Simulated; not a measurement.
# InAs (F-43m): free strain along [001] against strain, fitted and tested on a withheld row

The database entry behind the starting cell differs from later determinations by our own check (about 0.4 % short), so it need not match the best structure at ambient conditions.

System: InAs (F-43m), 1 As and 1 In in the cell. From the study “InAs (F-43m) under biaxial strain in the (001) plane”.

Method: DFT PBEsol, scalar-relativistic, plane waves, PAW; PAW set soft_1. Settings shared by all rows: cutoff 420 eV, 12×12×12 k-mesh, Gaussian occupations. The PAW files were made for PBE; the program adapts parts of them to the functional of the run, but their partial waves stay those of PBE, an approximation that was not tested in this session. Only the zone centre was solved, so an instability at another wavevector cannot show here. The k mesh is shifted off Γ, so the gap on the mesh misses a band edge that lies there. The shift also lowers the symmetry that the program can use, which splits degenerate modes slightly; labels are left out.

Stress is positive in compression; energies are extrapolated to zero smearing, and E0 is that at rest; the edges not held and the atoms are relaxed in each cell; all runs use 12×12×12 k points and Gaussian smearing of 0.015 eV.

The table, with one value held back:

```tsv
strain (%)	free strain along [001] (%)
-4	4.363
-3	3.290
-2	2.206
-1	1.109
0	0.000
1	-1.129
2	-2.282
3	-3.463
4	?
```

**Question.** Choose a law, fit it, and give the withheld free strain along [001] (strain = 4 %).

**Law.** A free edge answers a strain in proportion at first, so a cubic holds the ratio and its change. In symbols, y = c0 + c1 x + c2 x² + c3 x³, both in %, with free strain along [001] in %.

**Fit.** Least squares on 8 rows gives c0 = 2.0996e-4, c1 = -1.11951, c2 = -0.0096851 and c3 = -6.3131e-4.

```tsv
strain (%)	computed	fit	computed − fit
-4	4.363	4.3637	-0.0007
-3	3.290	3.2886	0.0014
-2	2.206	2.2055	0.0005
-1	1.109	1.1107	-0.0017
0	0.000	0.0002	-0.0002
1	-1.129	-1.1296	0.0006
2	-2.282	-2.2826	0.0006
3	-3.463	-3.4625	-0.0005
```

At zero strain the ratio is −c1 = 1.12, which for a (001) plane of a cubic crystal is 2 C12/C11.

**Prediction.** At strain = 4 % the law predicts -4.6732 %. The computed value is -4.664 %, 0.0092 above the prediction (0.2 % of it). The row lies beyond the fitted rows, so this is an extrapolation. The miss is 10 times the rms residual of the fit, 0.0009.

Wall times in the study that this comes from, which may hold more runs than are used here (PBEsol, InAs, 2 atoms, k-mesh 12×12×12, cutoff 420 eV), all on 4 threads of Arm Neoverse N1, shared host:

| run | runs | wall time |
| --- | --- | --- |
| cell relaxation | 10 | 13 to 100 s each |
| DFPT phonons | 9 | 64 s to 3 min each |

[Logs are printed without paths, hosts, clocks, repeated set-up lines and the standing remarks that a program may print on its own settings, such as how far it seeks lower states.]

[Hosts, paths, dates, database ids (printed as entryN), source tags and the programs' standing remarks are cut or masked in the printed files.]
